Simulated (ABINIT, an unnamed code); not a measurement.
**ZnSiAs2 (I-42d): G0W0 with ABINIT, start to end**

How does a plane-wave GW calculation on ZnSiAs2 (I-42d) run from the first input to the gap?

Method: LDA and many-body steps on it, plane waves, in ABINIT 10.8.3.

## (1) The starting structure

The structure is tetragonal, space group I-42d (No. 122). The conventional cell has a = 5.607 Å, b = 5.607 Å, c = 10.939 Å, α = 90.00°, β = 90.00°, γ = 90.00°. Nearest to Zn lie 4 As at 2.45 Å. Nearest to Si lie 4 As at 2.37 Å. Nearest to As lie 2 Si at 2.37 Å and 2 Zn at 2.45 Å. Farther neighbours are not listed.

Coordinates:

```cif
data_structure
_symmetry_space_group_name_H-M 'P 1'
_symmetry_Int_Tables_number 1
_cell_length_a 6.7552
_cell_length_b 6.7552
_cell_length_c 6.7552
_cell_angle_alpha 130.960
_cell_angle_beta 130.960
_cell_angle_gamma 71.877
_cell_volume 171.95
loop_
_atom_site_label
_atom_site_type_symbol
_atom_site_fract_x
_atom_site_fract_y
_atom_site_fract_z
_atom_site_occupancy
Zn1 Zn 0.00000 0.00000 0.00000 1
Zn2 Zn 0.75000 0.25000 0.50000 1
Si3 Si 0.50000 0.50000 0.00000 1
Si4 Si 0.25000 0.75000 0.50000 1
As5 As 0.87500 0.86221 0.48721 1
As6 As 0.13779 0.62500 0.01279 1
As7 As 0.61221 0.12500 0.98721 1
As8 As 0.37500 0.38779 0.51279 1
```

The cell and positions are those that the Materials Project relaxed with its own functionals (PBE, PBE+U or r2SCAN), kept fixed.

## (2) Ground state

This step: ABINIT 10.8.3; DFT, LDA, plane waves, norm-conserving pseudopotentials.

The ground-state density comes first.

File run.abi:

```
acell 3*1.0 Angstrom
rprim 
  -2.803481440100 2.803481440100 5.469340040600
  2.803481440100 -2.803481440100 5.469340040600
  2.803481440100 2.803481440100 -5.469340040600
ntypat 3
znucl 30 14 33
natom 8
typat 1 1 2 2 3 3 3 3
xred 
  0.000000000000 0.000000000000 0.000000000000
  0.750000000000 0.250000000000 0.500000000000
  0.500000000000 0.500000000000 0.000000000000
  0.250000000000 0.750000000000 0.500000000000
  0.875000000000 0.862208280000 0.487208280000
  0.137791720000 0.625000000000 0.012791720000
  0.612208280000 0.125000000000 0.987208280000
  0.375000000000 0.387791720000 0.512791720000
pp_dirpath "pseudos"
pseudos "Zn.upf, Si.upf, As.upf"
ecut 44
ngkpt 4 4 4
nshiftk 1
shiftk 0 0 0
kptopt 1
chksymbreak 0
nband 78
occopt 1
tolvrs 1e-08
nstep 60
prtwf 0
optforces 0
optstress 0
indata_prefix "in"
outdata_prefix "out"
tmpdata_prefix "tmp"
```

Command:

```sh
> OMP_NUM_THREADS=1 mpirun -n 13 abinit run.abi > log
```

Numbers of over 12 decimals in the logs are rounded to 6 here.

The program printed:

```text
.Version 10.8.3 of ABINIT. v10.8.2 released Aug 2026.

 Symmetries : space group I-4 2 d (#122); Bravais tI (body-center tetrag.)
================================================================================
 Values of the parameters that define the memory need of the present run
     intxc =       0    ionmov =       0      iscf =       7    lmnmax =       6
     lnmax =       6     mgfft =      80  mpssoang =       3    mqgrid =    3001
     natom =       8  nloc_mem =       1    nspden =       1   nspinor =       1
    nsppol =       1      nsym =       8    n1xccc =    2501    ntypat =       3
    occopt =       1   xclevel =       1
-    mband =          78        mffmem =           1         mkmem =           1
       mpw =       16207          nfft =      512000          nkpt =          13
================================================================================
  Rough estimation (10% accuracy) of disk space for files :
================================================================================

--------------------------------------------------------------------------------
------------- Echo of variables that govern the present computation ------------
--------------------------------------------------------------------------------
 -outvars: echo values of preprocessed input variables --------
            acell      1.8897261259E+00  1.8897261259E+00  1.8897261259E+00 Bohr

      chksymbreak           0
             ecut      4.40000000E+01 Hartree
-          fftalg         312

              ixc       -1012
              kpt      0.00000000E+00  0.00000000E+00  0.00000000E+00
                       2.50000000E-01  0.00000000E+00  0.00000000E+00
                       5.00000000E-01  0.00000000E+00  0.00000000E+00
                       2.50000000E-01  2.50000000E-01  0.00000000E+00
                       5.00000000E-01  2.50000000E-01  0.00000000E+00
                      -2.50000000E-01  2.50000000E-01  0.00000000E+00
                       5.00000000E-01  5.00000000E-01  0.00000000E+00
                       2.50000000E-01  2.50000000E-01  2.50000000E-01
                      -2.50000000E-01  2.50000000E-01  2.50000000E-01
                       5.00000000E-01  5.00000000E-01  2.50000000E-01
                      -2.50000000E-01  5.00000000E-01  2.50000000E-01
[...]
kptrlatt        4    0    0      0    4    0      0    0    4
          kptrlen      4.23824970E+01
P           mkmem           1
            natom           8
            nband          78
            ngfft          80      80      80
             nkpt          13
            nstep          60
             nsym           8
           ntypat           3
              occ      2.000000  2.000000  2.000000  2.000000  2.000000  2.000000
                       2.000000  2.000000  2.000000  2.000000  2.000000  2.000000
                       2.000000  2.000000  2.000000  2.000000  2.000000  2.000000
                       2.000000  2.000000  2.000000  2.000000  2.000000  2.000000
                       2.000000  2.000000  2.000000  2.000000  2.000000  2.000000
                       2.000000  2.000000  2.000000  2.000000  2.000000  2.000000
                       2.000000  2.000000  2.000000  2.000000  2.000000  2.000000
                       2.000000  2.000000  2.000000  2.000000  2.000000  2.000000
                       2.000000  2.000000  2.000000  2.000000  2.000000  2.000000
                       2.000000  2.000000  2.000000  2.000000  2.000000  2.000000
                       2.000000  2.000000  2.000000  2.000000  2.000000  2.000000
                       2.000000  2.000000  2.000000  2.000000  0.000000  0.000000
                       0.000000  0.000000  0.000000  0.000000  0.000000  0.000000
        optforces           0
        optstress           0
            prtwf           0
            rprim     -2.8034814401E+00  2.8034814401E+00  5.4693400406E+00
[...]
spgroup         122

           tolvrs      1.00000000E-08

             xred      0.0000000000E+00  0.0000000000E+00  0.0000000000E+00
[...]
znucl       30.00000   14.00000   33.00000

================================================================================

 chkinp: Checking input parameters for consistency.

================================================================================
== DATASET  1 ==================================================================
-   mpi_nproc: 13, omp_nthreads: 1 (-1 if OMP is not activated)

--- !DatasetInfo
iteration_state: {dtset: 1, }
dimensions: {natom: 8, nkpt: 13, mband: 78, nsppol: 1, nspinor: 1, nspden: 1, mpw: 16207, }
cutoff_energies: {ecut:  44.0, pawecutdg:  -1.0, }
electrons: {nelect:   1.40000000E+02, charge:   0.00000000E+00, occopt:   1.00000000E+00, tsmear:   1.00000000E-02, }

 Real(R)+Recip(G) space primitive vectors, cartesian coordinates (Bohr,Bohr^-1):
 R(1)= -5.2978121  5.2978121 10.3355548  G(1)=  0.0000000  0.0943786  0.0483767
 R(2)=  5.2978121 -5.2978121 10.3355548  G(2)=  0.0943786  0.0000000  0.0483767
 R(3)=  5.2978121  5.2978121-10.3355548  G(3)=  0.0943786  0.0943786  0.0000000
 Unit cell volume ucvol=  1.1603443E+03 bohr^3
 Angles (23,13,12)=  1.30959980E+02  1.30959980E+02  7.18766694E+01 degrees

 getcut: wavevector=  0.0000  0.0000  0.0000  ngfft=  80  80  80
[...]
_setup2: Arith. and geom. avg. npw (full set) are   16180.109   16180.103

================================================================================

--- !BeginCycle
iteration_state: {dtset: 1, }
solver: {iscf: 7, nstep: 60, nline: 4, wfoptalg: 0, }
tolerances: {tolvrs: 1.00E-08, }

     iter   Etot(hartree)      deltaE(h)  residm     vres2
 ETOT  1  -1615.2673195486    -1.615E+03 1.147E+00 3.599E+05
 ETOT  2  -1618.5522777209    -3.285E+00 1.229E+00 6.781E+05
 ETOT  3  -1653.4253783929    -3.487E+01 3.854E-01 1.039E+05
 ETOT  4  -1657.1501881520    -3.725E+00 3.275E-02 5.046E+04
 ETOT  5  -1658.1847698617    -1.035E+00 2.214E-02 2.887E+04
 ETOT  6  -1659.1154107646    -9.306E-01 5.649E-03 1.103E+04
 ETOT  7  -1659.2614494154    -1.460E-01 1.430E-02 8.077E+03
 ETOT  8  -1659.4773925611    -2.159E-01 3.669E-03 3.990E+03
 ETOT  9  -1659.5763147341    -9.892E-02 4.402E-03 2.028E+03
 ETOT 10  -1659.6861486208    -1.098E-01 3.698E-03 9.253E+00
[...]
ETOT 16  -1659.6875589445    -4.242E-07 1.540E-04 2.859E-05
 ETOT 17  -1659.6875589455    -1.040E-09 8.958E-05 1.501E-04
 ETOT 18  -1659.6875589535    -7.985E-09 9.253E-05 2.398E-06
 ETOT 19  -1659.6875589537    -1.442E-10 8.315E-05 3.682E-08
 ETOT 20  -1659.6875589538    -1.351E-10 8.601E-05 1.968E-10

 At SCF step   20       vres2   =  1.97E-10 < tolvrs=  1.00E-08 =>converged.

--- !ResultsGS
iteration_state: {dtset: 1, }
comment   : Summary of ground state results
lattice_vectors:
- [ -5.2978121,   5.2978121,  10.3355548, ]
- [  5.2978121,  -5.2978121,  10.3355548, ]
- [  5.2978121,   5.2978121, -10.3355548, ]
lattice_lengths: [  12.76547,   12.76547,   12.76547, ]
lattice_angles: [130.960, 130.960,  71.877, ] # degrees, (23, 13, 12)
lattice_volume:   1.1603443E+03
convergence: {deltae: -1.351E-10, res2:  1.968E-10, residm:  8.601E-05, diffor:  0.000E+00, }
etotal    :  -1.65968756E+03
entropy   :   0.00000000E+00
fermie    :   1.88533875E-01
cartesian_stress_tensor: null
pressure_GPa: null
xred      :
- [  0.0000E+00,   0.0000E+00,   0.0000E+00, Zn]
- [  7.5000E-01,   2.5000E-01,   5.0000E-01, Zn]
- [  5.0000E-01,   5.0000E-01,   5.1838E-19, Si]
- [  2.5000E-01,   7.5000E-01,   5.0000E-01, Si]
- [  8.7500E-01,   8.6221E-01,   4.8721E-01, As]
- [  1.3779E-01,   6.2500E-01,   1.2792E-02, As]
- [  6.1221E-01,   1.2500E-01,   9.8721E-01, As]
- [  3.7500E-01,   3.8779E-01,   5.1279E-01, As]
cartesian_forces: null
force_length_stats: {min: null, max: null, mean: null, }

 Integrated electronic density in atomic spheres:
 ------------------------------------------------
 Atom  Sphere_radius  Integrated_density
[...]
================================================================================

 ----iterations are completed or convergence reached----

 Mean square residual over all n,k,spin=   13.424E-08; max=  86.007E-06
 reduced coordinates (array xred) for    8 atoms
[...]
0.250000000000      0.750000000000      0.500000000000
       0.875000000000      0.862208280000      0.487208280000
       0.137791720000      0.625000000000      0.012791720000
       0.612208280000      0.125000000000      0.987208280000
       0.375000000000      0.387791720000      0.512791720000
 rms dE/dt=  0.0000E+00; max dE/dt=  0.0000E+00; dE/dt below (all hartree)
    1       0.000000000000      0.000000000000      0.000000000000
    2       0.000000000000      0.000000000000      0.000000000000
    3       0.000000000000      0.000000000000      0.000000000000
    4       0.000000000000      0.000000000000      0.000000000000
    5       0.000000000000      0.000000000000      0.000000000000
    6       0.000000000000      0.000000000000      0.000000000000
    7       0.000000000000      0.000000000000      0.000000000000
    8       0.000000000000      0.000000000000      0.000000000000

 cartesian coordinates (angstrom) at end:
    1      0.000000     0.000000     0.000000
    2      0.000000     2.803481     2.734670
    3      0.000000     0.000000     5.469340
    4      2.803481     0.000000     2.734670
    5      1.330018     1.401741     6.836675
    6      1.401741    -1.330018     4.102005
    7      1.401741     4.133499    -1.367335
    8      1.473463     1.401741     1.367335
 length scales=  1.889726125908  1.889726125908  1.889726125908 bohr
              =  1.000000000000  1.000000000000  1.000000000000 angstroms
 prteigrs : about to open file out_EIG
 Fermi (or HOMO) energy (hartree) =   0.18853   Average Vxc (hartree)=  -0.37872
 Eigenvalues (hartree) for nkpt=  13  k points:
 kpt#   1, nband= 78, wtk=  0.01563, kpt=  0.0000  0.0000  0.0000 (reduced coord)
  -6.57202   -6.57202   -6.57202   -6.57202   -4.51124   -4.51123   -4.51123   -4.51123
  -4.50987   -4.50987   -4.50985   -4.50985   -4.50797   -4.50796   -4.50796   -4.50796
  -4.40670   -4.40670   -2.73917   -2.73917   -2.73877   -2.73877   -2.73877   -2.73877
  -1.11158   -1.11155   -1.11153   -1.11153   -1.11152   -1.11152   -1.11147   -1.11147
  -1.10932   -1.10929   -1.10929   -1.10929   -1.10835   -1.10833   -1.10828   -1.10828
  -1.10782   -1.10779   -1.10778   -1.10778   -0.29553   -0.20758   -0.20758   -0.20719
  -0.12485   -0.07005   -0.06853   -0.06853   -0.06724   -0.06438   -0.06363   -0.06320
  -0.06006   -0.05994   -0.05994   -0.05024    0.00784    0.03473    0.03473    0.04324
   0.05674    0.09997    0.09997    0.18366    0.18366    0.18853    0.22283    0.22792
   0.24873    0.29656    0.29656    0.30568    0.36114    0.36278
 prteigrs : prtvol=0 or 1, do not print more k-points.

--- !EnergyTerms
iteration_state     : {dtset: 1, }
comment             : Components of total free energy in Hartree
kinetic             :  7.31075143806201E+02
hartree             :  7.26636173846910E+02
xc                  : -1.71275010176362E+02
Ewald energy        : -7.06858509912213E+02
psp_core            :  1.99827993285947E+01
local_psp           : -1.85986213595002E+03
non_local_psp       : -3.99386019896904E+02
total_energy        : -1.65968755895379E+03
total_energy_eV     : -4.51623992143410E+04
band_energy         : -2.57425685723420E+02

== END DATASET(S) ==============================================================
================================================================================

 -outvars: echo values of variables after computation  --------
           etotal     -1.6596875590E+03
            nband          78
             nkpt          13
          spgroup         122
 [... the other variables as echoed above ...]

 Calculation completed.
```

The job ended after 3 min (13 MPI ranks of Arm Neoverse V1, shared host; peak memory 2.6 GiB; 39 min of CPU time).

Numbers from this step:

```yaml
total_energy: -45162.3992 eV
gap: 0.9334 eV
k_of_the_valence_top: 0, 0, 0
k_of_the_conduction_bottom: 0, 0, 0
least_direct_gap: 0.9334 eV
```

The gap is direct, at Γ.

[end of part 1 of 3]

[Paths, hosts, dates, memory and timing lines, banners, echoed tables and standing remarks are left out of the program output.]

[Logs are printed without paths, hosts, clocks, repeated set-up lines and the standing remarks that a program may print on its own settings, such as how far it seeks lower states.]

[Runs of the session that timed out or met a known fault of the program may be left out.]

[Hosts, paths, dates, database ids (printed as entryN), source tags and the programs' standing remarks are cut or masked in the printed files.]

[G0W0 gaps are taken among the corrected bands and points alone; a level outside them can change the order at an edge.]

[Where the unnamed code stands beside ABINIT at settings called matched, ABINIT's density can come from a denser mesh and the files from another edition; pairs whose starting gaps differed by over 0.03 eV were left out, so agreement reads better than it is.]
